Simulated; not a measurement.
# CuPd (Skaergaardite, Pm-3m): phonon inputs changed, part 2 of 2

Aim: a phonon run on CuPd (Skaergaardite, Pm-3m) at the usual settings, then tests of other inputs against it.

DFT PBEsol, scalar-relativistic, plane waves, PAW.

So far, highest frequency on the path or at a solved wavevector (cm⁻¹): step 3 (phonons on a q mesh) 245.

The database entry behind the starting cell differs from later determinations by our own check (about 0.35 % long), so it need not match the best structure at ambient conditions.

### 5. Test: response accuracy high

The change under test: response accuracy high. The key sets when the response loops end. Against the base run the input also has a 2×2×2 q mesh.

File input.yaml:

```yaml
crystal:
  lattice:
    - [2.9612935325, 0.0, 0.0]
    - [0.0, 2.9612935325, 0.0]
    - [0.0, 0.0, 2.9612935325]
  atoms:
    - { symbol: Cu, position: [0.0, 0.0, 0.0] }
    - { symbol: Pd, position: [0.5, 0.5, 0.5] }
kpoints:
  mp_grid: { grid: [16, 16, 16] }
hamiltonian:
  xc: pbesol
scf:
  occupations: { method: methfessel_paxton, width: 0.2 }
output:
  eigenvalues: true
phonons:
  method: dfpt
  qmesh: [2, 2, 2]
  temperatures: { t_max: 1000, t_step: 50 }
  qpath:
    path:
      - [[0.0, 0.0, 0.0], [0.0, 0.5, 0.0], [0.5, 0.5, 0.0], [0.0, 0.0, 0.0], [0.5, 0.5, 0.5], [0.0, 0.5, 0.0]]
      - [[0.5, 0.5, 0.5], [0.5, 0.5, 0.0]]
    npoints: 10
  response_accuracy: high
```

Launch:

```sh
$ dft run input.yaml --threads 4 --pin off --max-ram 7168MiB --backend cpu --events-out ev --progress --plain --runs-dir out
```

Numbers of over 12 decimals in the logs are rounded to 6 here.

The program printed:

```text
[...]
Crystal: 2 atoms, lattice volume = 25.968 Å³
Basis set: ecut = 420 eV, 485 PW (Γ), exchange–correlation on 40×40×40 points (8 copies of the dense FFT grid, shifted against one another)
Bands: 23, of which v1, the nominal top of the filled ones, is band 19 counted from 1 (18 counted from 0)
Symmetry: 48 space group operations
k-points: 165 of 4096
[...]
SCF iter   1: F=—  HF=-13495.643345 eV  |F-HF|=—  |Δ(HF+E_count)|=         —  Δρ=1.56e-2  dr2=3.63e-2  ethr=1.77e-3  ⟨swp⟩=5.0  Hψ=15337  notcnv=0
[...]
SCF iter   7: F=-13495.635668 eV  HF=-13495.635668 eV  |F-HF|=3.64e-12  |Δ(HF+E_count)|=  4.00e-11  S|Δr|=    0.00e0  Δρ=9.18e-8  dr2=4.01e-13  ethr=1.00e-12  ⟨swp⟩=6.4  Hψ=17932  notcnv=0
SCF 1 converged in 7 iterations: F = -13495.635668 eV  dr2 = 4.01e-13
[...]
SCF converged after 7 iterations
[...]
Free energy (F): -13495.635668 eV
[...]
Internal energy: -13495.642187 eV  (E = F + TS)
E sigma→0 (E₀):  -13495.637297 eV
Entropy (-TS):   0.006519 eV (3.260 meV/atom)
Fermi energy:    18.417646 eV
[...]
--- Band table (eV; the first three rows and the last of 165) ---
  k-point 0: bands = [... 15 lower, 17.3177, 18.3336, 18.3336, 18.3336, 27.4343, 27.4343, 27.4343, 34.6728]
  k-point 1: bands = [... 15 lower, 17.3307, 18.2585, 18.2585, 18.3109, 26.9521, 27.5956, 27.5956, 34.6101]
  k-point 2: bands = [... 15 lower, 17.3688, 18.0519, 18.0519, 18.2439, 25.8096, 28.0594, 28.0594, 34.4319]
  k-point 164: bands = [... 15 lower, 17.1884, 18.2680, 18.2680, 24.9020, 26.4680, 26.4680, 26.4680, 27.9160]
[...]
ASR residual: 3.547e-5 → 0.000e0 eV/Å²; symmetrization residual: 7.498e-9 eV/Å²
  ASR residual per site (eV/Å²): 2.15e-5 3.55e-5
  Γ frequencies (cm⁻¹): 0.00 0.00 0.00 223.44 223.44 223.44
--- Phonons (arbitrary-q DFPT): 4 irreducible q on the 2×2×2 mesh ---
[...]
interpolated dispersion: 62 rows × 6 modes
[...]
```

Elapsed: 1.8 min, on 4 threads of Arm Neoverse V1, shared host; peak memory 1.4 GiB; 7 min of CPU time.

This step gave:

| Quantity | Value |
| --- | --- |
| sum-rule residual before enforcement | 3.55e-5 eV/Å² |
| mean frequency | 160.3 cm⁻¹ |
| lowest mode on the q mesh (acoustic modes at Γ apart) | 49.6 cm⁻¹ |

Frequencies (cm⁻¹) solved at each irreducible wavevector; negative means imaginary. Frequencies by wavevector, by row:

| q in reciprocal lattice units | star | mode 1 | mode 2 | mode 3 | mode 4 | mode 5 | mode 6 |
| --- | --- | --- | --- | --- | --- | --- | --- |
| 0 0 0 | 1 | 0 | 0 | 0 | 223.4 | 223.4 | 223.4 |
| 0 0 -0.5 | 3 | 136.6 | 136.6 | 176.6 | 189.2 | 189.2 | 198 |
| 0 -0.5 -0.5 | 3 | 49.6 | 49.6 | 134.1 | 183.4 | 245.4 | 245.4 |
| -0.5 -0.5 -0.5 | 1 | 160.2 | 160.2 | 160.2 | 179.6 | 179.6 | 179.6 |

Patterns of degenerate modes are one choice out of their space. The modes at Γ (shares of kinetic energy by element, %):

| mode | frequency (cm⁻¹) | symmetry | Cu % | Pd % |
| --- | --- | --- | --- | --- |
| 1 | 0.0 | acoustic | 37 | 63 |
| 2 | 0.0 | acoustic | 37 | 63 |
| 3 | 0.0 | acoustic | 37 | 63 |
| 4 | 223.4 | T1u | 63 | 37 |
| 5 | 223.4 | T1u | 63 | 37 |
| 6 | 223.4 | T1u | 63 | 37 |

With response accuracy high the modes at Γ move by less than 0.1 cm⁻¹.

### 6. Test: Fermi-Dirac smearing 0.025 eV

The change under test: Fermi-Dirac smearing 0.025 eV. Smearing changes how the states near the Fermi level or the gap screen a displacement. Against the base run the input also has a 2×2×2 q mesh.

Changes to input.yaml since step 5:

```diff
@@ -13,3 +13,3 @@
 scf:
-  occupations: { method: methfessel_paxton, width: 0.2 }
+  occupations: { method: fermi_dirac, width: 0.025 }
 output:
@@ -25,2 +25 @@
     npoints: 10
-  response_accuracy: high
```

The program printed:

```text
[...]
Crystal: 2 atoms, lattice volume = 25.968 Å³
Basis set: ecut = 420 eV, 485 PW (Γ), exchange–correlation on 40×40×40 points (8 copies of the dense FFT grid, shifted against one another)
Bands: 23, of which v1, the nominal top of the filled ones, is band 19 counted from 1 (18 counted from 0)
Symmetry: 48 space group operations
k-points: 165 of 4096
[...]
SCF iter   1: F=—  HF=-13495.646360 eV  |F-HF|=—  |Δ(HF+E_count)|=         —  Δρ=1.48e-2  dr2=3.29e-2  ethr=1.77e-3  ⟨swp⟩=5.8  Hψ=15354  notcnv=0
[...]
SCF iter   7: F=-13495.639681 eV  HF=-13495.639681 eV  |F-HF|=0.00e0  |Δ(HF+E_count)|=  1.31e-10  Δρ=1.02e-7  dr2=5.19e-13  ethr=1.00e-12  ⟨swp⟩=5.2  Hψ=19908  notcnv=0
SCF 1 converged in 7 iterations: F = -13495.639681 eV  dr2 = 5.19e-13
[...]
SCF converged after 7 iterations
Free energy (F): -13495.639681 eV
[...]
Internal energy: -13495.636701 eV  (E = F + TS)
E sigma→0 (E₀):  -13495.638191 eV
Entropy (-TS):   -0.002980 eV (-1.490 meV/atom)
Fermi energy:    18.418843 eV
[...]
--- Band table (eV; the first three rows and the last of 165) ---
  k-point 0: bands = [... 15 lower, 17.3214, 18.3362, 18.3362, 18.3362, 27.4350, 27.4350, 27.4350, 34.6733]
  k-point 1: bands = [... 15 lower, 17.3345, 18.2611, 18.2611, 18.3134, 26.9527, 27.5963, 27.5963, 34.6106]
  k-point 2: bands = [... 15 lower, 17.3726, 18.0545, 18.0545, 18.2463, 25.8102, 28.0601, 28.0601, 34.4326]
  k-point 164: bands = [... 15 lower, 17.1960, 18.2646, 18.2646, 24.9045, 26.4688, 26.4688, 26.4688, 27.9164]
[...]
ASR residual: 1.122e-4 → 0.000e0 eV/Å²; symmetrization residual: 6.022e-6 eV/Å²
  ASR residual per site (eV/Å²): 6.09e-5 1.12e-4
  Γ frequencies (cm⁻¹): 0.00 0.00 0.00 222.98 222.98 222.98
--- Phonons (arbitrary-q DFPT): 4 irreducible q on the 2×2×2 mesh ---
[...]
interpolated dispersion: 62 rows × 6 modes
[...]
```

The job ended after 94 s (4 threads; peak memory 1.4 GiB).

This step gave:

- sum-rule residual before enforcement: 1.12e-4 eV/Å²
- highest frequency on the path or at a solved wavevector: 245.5 cm⁻¹
- mean frequency: 160 cm⁻¹
- highest optical mode at the zone centre (no LO-TO term): 223.0 cm⁻¹
- lowest optical zone-centre mode: 223.0 cm⁻¹
- lowest mode on the q mesh (acoustic modes at Γ apart): 48.54 cm⁻¹

Frequencies (cm⁻¹) solved at each irreducible wavevector; negative means imaginary. Frequencies by wavevector, by row:

| q in reciprocal lattice units | star | mode 1 | mode 2 | mode 3 | mode 4 | mode 5 | mode 6 |
| --- | --- | --- | --- | --- | --- | --- | --- |
| 0 0 0 | 1 | 0 | 0 | 0 | 223 | 223 | 223 |
| 0 0 -0.5 | 3 | 136.8 | 136.8 | 176.4 | 189.1 | 189.1 | 197.5 |
| 0 -0.5 -0.5 | 3 | 48.5 | 48.5 | 134.1 | 183 | 245.5 | 245.5 |
| -0.5 -0.5 -0.5 | 1 | 159.2 | 159.2 | 159.2 | 179.3 | 179.3 | 179.3 |

Patterns of degenerate modes are one choice out of their space. Modes at Γ, with each element's share of the kinetic energy:

| mode | frequency (cm⁻¹) | symmetry | Cu % | Pd % |
| --- | --- | --- | --- | --- |
| 1 | 0.0 | acoustic | 37 | 63 |
| 2 | 0.0 | acoustic | 37 | 63 |
| 3 | 0.0 | acoustic | 37 | 63 |
| 4 | 223.0 | T1u | 63 | 37 |
| 5 | 223.0 | T1u | 63 | 37 |
| 6 | 223.0 | T1u | 63 | 37 |

With Fermi-Dirac smearing 0.025 eV the modes at Γ move by up to 0.5 cm⁻¹.

### 7. Test: SCF threshold 1e-07 eV

The change under test: SCF threshold 1e-07 eV. Left out, the threshold of a response run is 1e-10 eV or tighter, since second derivatives need a tighter ground state than energies do; the typed value is looser. Against the base run the input also has a 2×2×2 q mesh.

Changes to input.yaml since step 6:

```diff
@@ -13,3 +13,4 @@
 scf:
-  occupations: { method: fermi_dirac, width: 0.025 }
+  occupations: { method: methfessel_paxton, width: 0.2 }
+  convergence: { dr2_threshold: 1.0e-07 }
 output:
```

The program printed:

```text
[...]
Crystal: 2 atoms, lattice volume = 25.968 Å³
Basis set: ecut = 420 eV, 485 PW (Γ), exchange–correlation on 40×40×40 points (8 copies of the dense FFT grid, shifted against one another)
Bands: 23, of which v1, the nominal top of the filled ones, is band 19 counted from 1 (18 counted from 0)
Symmetry: 48 space group operations
k-points: 165 of 4096
[...]
SCF iter   1: F=—  HF=-13495.643345 eV  |F-HF|=—  |Δ(HF+E_count)|=         —  Δρ=1.56e-2  dr2=3.63e-2  ethr=1.77e-3  ⟨swp⟩=5.0  Hψ=15337  notcnv=0
[...]
SCF iter   6: F=-13495.635668 eV  HF=-13495.635668 eV  |F-HF|=8.73e-11  |Δ(HF+E_count)|=   2.91e-8  S|Δr|=    0.00e0  Δρ=1.55e-6  dr2=1.69e-10  ethr=2.70e-10  ⟨swp⟩=8.1  Hψ=22082  notcnv=0
SCF 1 converged in 6 iterations: F = -13495.635668 eV  dr2 = 1.69e-10
[...]
SCF converged after 6 iterations
[...]
Free energy (F): -13495.635668 eV
[...]
Internal energy: -13495.642187 eV  (E = F + TS)
E sigma→0 (E₀):  -13495.637297 eV
Entropy (-TS):   0.006519 eV (3.260 meV/atom)
Fermi energy:    18.417649 eV
[...]
--- Band table (eV; the first three rows and the last of 165) ---
  k-point 0: bands = [... 15 lower, 17.3177, 18.3336, 18.3336, 18.3336, 27.4343, 27.4343, 27.4343, 34.6728]
  k-point 1: bands = [... 15 lower, 17.3307, 18.2585, 18.2585, 18.3109, 26.9521, 27.5956, 27.5956, 34.6101]
  k-point 2: bands = [... 15 lower, 17.3688, 18.0519, 18.0519, 18.2439, 25.8096, 28.0594, 28.0594, 34.4319]
  k-point 164: bands = [... 15 lower, 17.1884, 18.2680, 18.2680, 24.9020, 26.4680, 26.4680, 26.4680, 27.9160]
[...]
ASR residual: 8.698e-5 → 0.000e0 eV/Å²; symmetrization residual: 4.872e-8 eV/Å²
  ASR residual per site (eV/Å²): 8.70e-5 3.98e-5
  Γ frequencies (cm⁻¹): 0.00 0.00 0.00 223.44 223.44 223.44
--- Phonons (arbitrary-q DFPT): 4 irreducible q on the 2×2×2 mesh ---
[...]
interpolated dispersion: 62 rows × 6 modes
[...]
```

It took 2 min on 4 threads; peak memory 1.4 GiB.

This step gave:

```yaml
sum_rule_residual_before_enforcement: 8.70e-5 eV/Å²
highest_frequency_on_the_path_or_at_a_solved_wavevector: 245.4 cm⁻¹
mean_frequency: 160.3 cm⁻¹
highest_optical_mode_at_the_zone_centre_no_lo_to_term: 223.4 cm⁻¹
lowest_optical_zone_centre_mode: 223.4 cm⁻¹
lowest_mode_on_the_q_mesh_acoustic_modes_at_gamma_apart: 49.6 cm⁻¹
```

Frequencies (cm⁻¹) solved at each irreducible wavevector; negative means imaginary. Frequencies by wavevector, by row:

| q in reciprocal lattice units | star | mode 1 | mode 2 | mode 3 | mode 4 | mode 5 | mode 6 |
| --- | --- | --- | --- | --- | --- | --- | --- |
| 0 0 0 | 1 | 0 | 0 | 0 | 223.4 | 223.4 | 223.4 |
| 0 0 -0.5 | 3 | 136.6 | 136.6 | 176.6 | 189.2 | 189.2 | 198 |
| 0 -0.5 -0.5 | 3 | 49.6 | 49.6 | 134.1 | 183.4 | 245.4 | 245.4 |
| -0.5 -0.5 -0.5 | 1 | 160.2 | 160.2 | 160.2 | 179.6 | 179.6 | 179.6 |

Patterns of degenerate modes are one choice out of their space. The modes at Γ (shares of kinetic energy by element, %):

| mode | frequency (cm⁻¹) | symmetry | Cu % | Pd % |
| --- | --- | --- | --- | --- |
| 1 | 0.0 | acoustic | 37 | 63 |
| 2 | 0.0 | acoustic | 37 | 63 |
| 3 | 0.0 | acoustic | 37 | 63 |
| 4 | 223.4 | T1u | 63 | 37 |
| 5 | 223.4 | T1u | 63 | 37 |
| 6 | 223.4 | T1u | 63 | 37 |

With SCF threshold 1e-07 eV the modes at Γ move by less than 0.1 cm⁻¹. The program converged the ground state far past the typed threshold, as a response run does, so the frequencies hardly move; the sum-rule residuals can still show it.

### 8. What came out

- highest optical mode at the zone centre (no LO-TO term), base: 223 cm⁻¹
- lowest optical zone-centre mode, base: 223 cm⁻¹
- highest optical mode at the zone centre (no LO-TO term), response accuracy high: 223 cm⁻¹
- lowest optical zone-centre mode, response accuracy high: 223 cm⁻¹
- highest optical mode at the zone centre (no LO-TO term), Fermi-Dirac smearing 0.025 eV: 223 cm⁻¹
- lowest optical zone-centre mode, Fermi-Dirac smearing 0.025 eV: 223 cm⁻¹
- highest optical mode at the zone centre (no LO-TO term), SCF threshold 1e-07 eV: 223 cm⁻¹
- lowest optical zone-centre mode, SCF threshold 1e-07 eV: 223 cm⁻¹

**Reading.** With finite displacements and looser force threshold in place of linear response, the modes at Γ move by up to 0.8 cm⁻¹, so here the doubtful setting does no harm at these points. With response accuracy high the modes at Γ move by less than 0.1 cm⁻¹. With Fermi-Dirac smearing 0.025 eV the modes at Γ move by up to 0.5 cm⁻¹. With SCF threshold 1e-07 eV the modes at Γ move by less than 0.1 cm⁻¹. The program converged the ground state far past the typed threshold, as a response run does, so the frequencies hardly move; the sum-rule residuals can still show it. With no gap, or one that is small against the smearing, the frequencies hang on the k mesh and the smearing, most of all near Kohn anomalies. The phonon runs are without spin polarisation, although the cell has an odd electron count. These are harmonic frequencies at zero temperature: anharmonic shifts, linewidths and thermal expansion are left out.

[Logs are printed without paths, hosts, clocks, repeated set-up lines and the standing remarks that a program may print on its own settings, such as how far it seeks lower states.]

[Hosts, paths, dates, database ids (printed as entryN), source tags and the programs' standing remarks are cut or masked in the printed files.]
